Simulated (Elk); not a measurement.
## FeGe2: which magnetic order is lowest

Does FeGe2 prefer parallel or opposed moments, or none?

Calculated with Elk 11.2.3 (patched build); PBE; all-electron APW+lo, Dirac cores, scalar-relativistic bands.

The experiments to compare with:

“Frustration-induced diffusive scattering anomaly and dimension change in rm FeGe2” (2021, arxiv:2108.06882) quotes from earlier work for FeGe2, tetragonal Al2Cu type (bulk crystal): moment (ordered moment per Fe atom, in the basal plane) 1.2 μB [literature value quoted in the introduction; measurement temperature not given, exact …].

## (1) Starting point

The structure is tetragonal, space group I4/mcm (No. 140). Conventional cell: a = 5.919 Å, b = 5.919 Å, c = 4.903 Å, α = 90.00°, β = 90.00°, γ = 90.00°. Fe has 2 Fe at 2.45 Å and 8 Ge at 2.55 Å nearest. Nearest to Ge lie 4 Fe at 2.55 Å and 1 Ge at 2.59 Å. Farther neighbours are not listed.

The cell comes from a database of computed structures and need not be the stable phase.

## (2) Order 1, typed as ferro ++

Parallel moments need no larger cell; this start tests for a ferromagnetic state only.

The last three numbers of an atom's line are a seed field in its sphere. It points against the wanted moment and shrinks by the factor reducebf each loop.

Contents of elk.in:

```
tasks
  0
  33
  73

xctype
  20

rgkmax
  7.0

nempty
  8

swidth
  0.001837

reducebf
  0.5

epsengy
  1e-05

maxscl
  100

lmaxi
  3

spinpol
  .true.

sppath
  './'

avec
  -5.59275135554 5.59275135554 4.63248030998
  5.59275135554 -5.59275135554 4.63248030998
  5.59275135554 5.59275135554 -4.63248030998

atoms
  2
  'Fe.in'
  2
  0.7500000000 0.7500000000 0.0000000000   0.000000 0.000000 -0.140000
  0.2500000000 0.2500000000 0.0000000000   0.000000 0.000000 -0.140000
  'Ge.in'
  4
  0.1548926100 0.6548926100 0.8097852200   0.000000 0.000000 0.000000
  0.3451073900 0.1548926100 0.5000000000   0.000000 0.000000 0.000000
  0.6548926100 0.8451073900 0.5000000000   0.000000 0.000000 0.000000
  0.8451073900 0.3451073900 0.1902147800   0.000000 0.000000 0.000000

ngridk
  10 10 10

plot3d
  0 0 0
  1 0 0
  0 1 0
  0 0 1
  25 25 25
```

On the command line:

```sh
OMP_NUM_THREADS=4 elk
```

Numbers of over 12 decimals in the logs are rounded to 6 here.

The program printed:

```text
Warning(init1): few empty states an atom for a second variation :    8.000000000
 they are its basis, with spin, DFT+U, afieldc (12 by default), in Hartree-Fock and RDMFT; 30 and more for pressures
Warning(gndstate): core states of species 2 leak from the muffin-tin :   0.3364768714E-03

--- INFO.OUT ---
┌─────────────────────────┐
│ Elk code version 11.2.3 │
└─────────────────────────┘

All units are atomic (Hartree, Bohr, etc.)

┌─────────────────────────────────────────────────┐
│ Ground-state run starting from atomic densities │
└─────────────────────────────────────────────────┘

Lattice vectors :
  -5.592751356       5.592751356       4.632480310
   5.592751356      -5.592751356       4.632480310
   5.592751356       5.592751356      -4.632480310

Reciprocal lattice vectors :
  0.1546513674E-16  0.5617257864      0.6781664343
  0.5617257864      0.1546513674E-16  0.6781664343
  0.5617257864      0.5617257864     -0.5880829201E-17

Unit cell volume      :    579.5949554
Brillouin zone volume :   0.4279716570

Muffin-tin inner radius fraction :   0.1000000000E-01

Nuclei treated as point charges

Species : 1 (Fe)
 parameters loaded from : Fe.in
 name : iron
 nuclear charge    :   -26.00000000
 electronic charge :    26.00000000
 atomic mass :    101799.2075
 muffin-tin radius :    2.291240155
 number of radial points in muffin-tin :    993
 inner part over the whole radius :   0.9876377242E-02
 number on inner part of muffin-tin    :    699
 approximate nuclear radius :   0.7160107270E-04
 number of mesh points to nuclear radius :    333
 atomic positions (lattice), magnetic fields (Cartesian) :
  1 :   0.25000000  0.25000000  0.00000000    0.00000000  0.00000000 -0.14000000
  2 :  -0.25000000 -0.25000000  0.00000000    0.00000000  0.00000000 -0.14000000

Species : 2 (Ge)
 parameters loaded from : Ge.in
 name : germanium
 nuclear charge    :   -32.00000000
 electronic charge :    32.00000000
 atomic mass :    132414.6196
 muffin-tin radius :    2.400000000
 number of radial points in muffin-tin :    993
 inner part over the whole radius :   0.9906635991E-02
 number on inner part of muffin-tin    :    702
 approximate nuclear radius :   0.7637961215E-04
 number of mesh points to nuclear radius :    340
 atomic positions (lattice), magnetic fields (Cartesian) :
  1 :  -0.34510739  0.15489261 -0.19021478    0.00000000  0.00000000  0.00000000
  2 :  -0.15489261 -0.34510739  0.50000000    0.00000000  0.00000000  0.00000000
  3 :   0.15489261  0.34510739  0.50000000    0.00000000  0.00000000  0.00000000
  4 :   0.34510739 -0.15489261  0.19021478    0.00000000  0.00000000  0.00000000

Total number of atoms per unit cell :    6
Total muffin-tin volume :    332.3931534
 ratio of muffin-tin to unit cell volume :   0.5734921436

Spin treatment :
 spin-polarised
 global magnetic field (Cartesian) :    0.000000000       0.000000000       0.000000000
 collinear magnetisation in z-direction

Number of Bravais lattice symmetries :   16
Number of crystal symmetries         :   16
Crystal has inversion symmetry
Real symmetric eigensolver will be used

k-point grid :     10    10    10
k-point offset :    0.000000000       0.000000000       0.000000000
k-point set is reduced with full crystal symmetry group
Total number of k-points :      102

Muffin-tin radius times maximum |G+k| :    7.000000000
 using average radius
Maximum |G+k| for APW functions       :    2.961400198
Maximum (1/2)|G+k|²                   :    4.384945567
Maximum |G| for potential and density :    12.00000000
Constant for pseudocharge density :    7
 order of it for each species :   14  14
 order of it for pair densities of each species (exact exchange by exxq0 0: 14) :    9  10
Radial integration step length :    1

G-vector grid sizes :     36    36    36
Number of G-vectors :    16949

Maximum angular momentum used for
 APW functions            :    8
 outer part of muffin-tin :    6
 inner part of muffin-tin :    3

Total nuclear charge    :   -180.0000000
Total core charge       :    92.00000000
Total valence charge    :    88.00000000
Total excess charge     :    0.000000000
Total electronic charge :    180.0000000

Effective Wigner radius, rₛ :   0.9160541801

Number of empty states         :     48
Total number of valence states :    186
Total number of core states    :     92

Third-order local-orbitals added for an l without core states : T
Total number of local-orbitals :    126

Exchange-correlation functional :     20     0     0
 Perdew-Burke-Ernzerhof, Phys. Rev. Lett. 77, 3865 (1996)
 gradient requirement :    1
 generalised gradient approximation (GGA)

Smearing type :    3
 Fermi-Dirac
Smearing width :   0.1837000000E-02
Effective electronic temperature (K) :    580.0787206

Mixing type :    3
 Broyden mixing, J. Phys. A: Math. Gen. 17, L317 (1984)

Kohn-Sham potential initialised from atomic data

┌──────────────────────────────┐
│ Self-consistent loop started │
└──────────────────────────────┘

┌─────────────────┐
│ Loop number : 1 │
└─────────────────┘

Energies :
 Fermi                       :     0.183081
 sum of occupied eigenvalues :     -6308.9849098955
 electron kinetic            :      11160.335940603
 core electron kinetic       :      10244.862014094
 Coulomb                     :     -21670.660509474
 Coulomb potential           :     -16873.174342708
 nuclear-nuclear             :     -1697.3304242659
 electron-nuclear            :     -23123.788142023
 Hartree                     :      3150.4580568155
 Madelung                    :     -13234.073338119
 xc potential                :     -595.99259477381
 xc effective B-field        :    -0.88199219871118E-01
 external B-field            :      0.000000
 exchange                    :     -423.38727918501
 correlation                 :     -8.770831
 electron entropic           :    -0.12837001540169E-02
 total energy                :     -10942.483963083
 (external B-field energy excluded from total)

Density of states at Fermi energy :    114.6843860
 (states/Hartree/unit cell)

Estimated indirect band gap :   0.2478975371E-03
 from k-point 95 to k-point 12
Estimated direct band gap   :   0.1056162464E-02
 at k-point 94

Charges :
 core                        :    92.00000000
 valence                     :    88.00000000
 interstitial                :    7.218761263
 muffin-tins (core leakage)
  species : 1 (Fe)
   atom 1                    :    25.95083176     ( -0.2231404075E-06)
   atom 2                    :    25.95083176     ( -0.2231404075E-06)
  species : 2 (Ge)
   atom 1                    :    30.21989381     (  0.3523321105E-03)
   atom 2                    :    30.21989381     (  0.3523321105E-03)
[...]
└─────────────────┘

Energies :
 Fermi                       :     0.187343
 sum of occupied eigenvalues :     -6308.6728906784
 electron kinetic            :      11161.544203128
 core electron kinetic       :      10245.919732597
 Coulomb                     :     -21669.708172182
 Coulomb potential           :     -16874.551307759
 nuclear-nuclear             :     -1697.3304242659
 electron-nuclear            :     -23120.447033343
 Hartree                     :      3148.0692854275
 Madelung                    :     -13232.432518302
 xc potential                :     -595.50419085761
 xc effective B-field        :    -0.95349069901482E-01
 external B-field            :      0.000000
 exchange                    :     -423.24285758845
 correlation                 :     -8.769775
 electron entropic           :    -0.11742008207907E-02
 total energy                :     -10940.177775558
 (external B-field energy excluded from total)

Density of states at Fermi energy :    105.5244188
 (states/Hartree/unit cell)

Estimated indirect band gap :   0.1541040951E-03
 from k-point 44 to k-point 79
Estimated direct band gap   :   0.1241707863E-02
 at k-point 12

Charges :
 core                        :    92.00000000
 valence                     :    88.00000000
 interstitial                :    7.287118808
 muffin-tins (core leakage)
  species : 1 (Fe)
   atom 1                    :    25.85800436     ( -0.2231403808E-06)
   atom 2                    :    25.85800436     ( -0.2231403808E-06)
  species : 2 (Ge)
   atom 1                    :    30.24921812     (  0.3518534982E-03)
   atom 2                    :    30.24921812     (  0.3518534982E-03)
   atom 3                    :    30.24921812     (  0.3518534982E-03)
   atom 4                    :    30.24921812     (  0.3518534982E-03)
 total in muffin-tins        :    172.7128812
 total calculated charge     :    179.9973626
 total charge                :    180.0000000
 error                       :   0.2637399420E-02

Moments :
 interstitial                :  -0.1490473881
 muffin-tins
  species : 1 (Fe)
   atom 1                    :    1.504201660
   atom 2                    :    1.504201660
  species : 2 (Ge)
   atom 1                    :  -0.5257470746E-01
   atom 2                    :  -0.5257470746E-01
   atom 3                    :  -0.5257470746E-01
   atom 4                    :  -0.5257470746E-01
 total in muffin-tins        :    2.798104490
 total moment                :    2.649057102

RMS change in Kohn-Sham potential (target) :    3.920603314     (  0.1000000000E-05)
Absolute change in total energy (target)   :    2.306187525     (  0.1000000000E-04)

[... loops 3 to 17 left out ...]

┌──────────────────┐
│ Loop number : 18 │
└──────────────────┘

Energies :
 Fermi                       :     0.336894
 sum of occupied eigenvalues :     -6289.4022272992
 electron kinetic            :      11153.952933902
 core electron kinetic       :      10244.433818723
 Coulomb                     :     -21664.840053960
 Coulomb potential           :     -16882.894749346
 nuclear-nuclear             :     -1697.3304242659
 electron-nuclear            :     -23101.731336078
 Hartree                     :      3134.2217063834
 Madelung                    :     -13223.392679287
 xc potential                :     -560.37621577109
 xc effective B-field        :    -0.84195857767853E-01
 external B-field            :      0.000000
 exchange                    :     -422.33179520086
 correlation                 :     -8.763245
 electron entropic           :    -0.86836110833900E-03
 total energy                :     -10941.983028417
 (external B-field energy excluded from total)

Density of states at Fermi energy :    77.72323066
 (states/Hartree/unit cell)

Estimated indirect band gap :   0.5137835842E-03
 from k-point 42 to k-point 18
Estimated direct band gap   :   0.2755964397E-02
 at k-point 65

Charges :
 core                        :    92.00000000
 valence                     :    88.00000000
 interstitial                :    7.718115680
 muffin-tins (core leakage)
  species : 1 (Fe)
   atom 1                    :    24.98947634     ( -0.2231407557E-06)
   atom 2                    :    24.98947634     ( -0.2231407557E-06)
  species : 2 (Ge)
   atom 1                    :    30.57573291     (  0.3364769089E-03)
   atom 2                    :    30.57573291     (  0.3364769089E-03)
   atom 3                    :    30.57573291     (  0.3364769089E-03)
   atom 4                    :    30.57573291     (  0.3364769089E-03)
 total in muffin-tins        :    172.2818843
 total calculated charge     :    179.9975678
 total charge                :    180.0000000
 error                       :   0.2432179834E-02

Moments :
 interstitial                :  -0.6787787171E-01
 muffin-tins
  species : 1 (Fe)
   atom 1                    :    1.349426399
   atom 2                    :    1.349426399
  species : 2 (Ge)
   atom 1                    :  -0.5130549057E-01
   atom 2                    :  -0.5130549057E-01
   atom 3                    :  -0.5130549057E-01
   atom 4                    :  -0.5130549057E-01
 total in muffin-tins        :    2.493630836
 total moment                :    2.425752964

RMS change in Kohn-Sham potential (target) :   0.2726632049E-06 (  0.1000000000E-05)
Absolute change in total energy (target)   :   0.4614230420E-05 (  0.1000000000E-04)

Convergence targets achieved

┌──────────────────┐
│ Loop number : 19 │
└──────────────────┘

Energies :
 Fermi                       :     0.336894
 sum of occupied eigenvalues :     -6289.4022379478
 electron kinetic            :      11153.952917605
 core electron kinetic       :      10244.433809236
 Coulomb                     :     -21664.840043063
 Coulomb potential           :     -16882.894740159
 nuclear-nuclear             :     -1697.3304242659
 electron-nuclear            :     -23101.731323909
 Hartree                     :      3134.2217051123
 Madelung                    :     -13223.392672984
 xc potential                :     -560.37622058350
 xc effective B-field        :    -0.84194692573605E-01
 external B-field            :      0.000000
 exchange                    :     -422.33179438627
 correlation                 :     -8.763245
 electron entropic           :    -0.86836347296356E-03
 total energy                :     -10941.983033070
 (external B-field energy excluded from total)

Density of states at Fermi energy :    77.72330734
 (states/Hartree/unit cell)

Estimated indirect band gap :   0.5133333968E-03
 from k-point 42 to k-point 18
Estimated direct band gap   :   0.2756189273E-02
 at k-point 65

Charges :
 core                        :    92.00000000
 valence                     :    88.00000000
 interstitial                :    7.718115437
 muffin-tins (core leakage)
  species : 1 (Fe)
   atom 1                    :    24.98947651     ( -0.2231405656E-06)
   atom 2                    :    24.98947651     ( -0.2231405656E-06)
  species : 2 (Ge)
   atom 1                    :    30.57573289     (  0.3364768714E-03)
   atom 2                    :    30.57573289     (  0.3364768714E-03)
   atom 3                    :    30.57573289     (  0.3364768714E-03)
   atom 4                    :    30.57573289     (  0.3364768714E-03)
 total in muffin-tins        :    172.2818846
 total calculated charge     :    179.9975678
 total charge                :    180.0000000
 error                       :   0.2432180040E-02

Moments :
 interstitial                :  -0.6787320734E-01
 muffin-tins
  species : 1 (Fe)
   atom 1                    :    1.349416438
   atom 2                    :    1.349416438
  species : 2 (Ge)
   atom 1                    :  -0.5130356031E-01
   atom 2                    :  -0.5130356031E-01
   atom 3                    :  -0.5130356031E-01
   atom 4                    :  -0.5130356031E-01
 total in muffin-tins        :    2.493618634
 total moment                :    2.425745427

┌──────────────────────────────┐
│ Self-consistent loop stopped │
└──────────────────────────────┘

Warning : core states of species 2 leak from the muffin-tin :   0.3364768714E-03

Wrote STATE.OUT
```

Run time: 17 min. Hardware: 4 threads of Arm Neoverse V1, shared host; peak memory 0.52 GiB.

Spin moment in the muffin-tin sphere by atom:

```csv
atom,spin moment in the muffin-tin sphere (μB)
Fe1,1.35
Fe2,1.35
Ge3,-0.05
Ge4,-0.05
Ge5,-0.05
Ge6,-0.05
```

This step gave:

```
density of states at the Fermi level : 2.856 states/eV/cell
moment between the spheres           : -0.06787 μB
magnetization                        : 2.426 μB
final state                          : ferromagnetic
```

After 19 cycles the largest moment stands at 1.35 μB.

(Continued in part 2 of 2.)

[Logs and program files are shortened in this print: banners, set-up blocks, solver, clock and traceback lines can be left out without a mark of their own.]

[Logs are printed without paths, hosts, clocks, repeated set-up lines and the standing remarks that a program may print on its own settings, such as how far it seeks lower states.]

[Hosts, paths, dates, database ids (printed as entryN), source tags and the programs' standing remarks are cut or masked in the printed files.]

[Where a cell is said to come from a database of computed structures, the database is the Materials Project.]
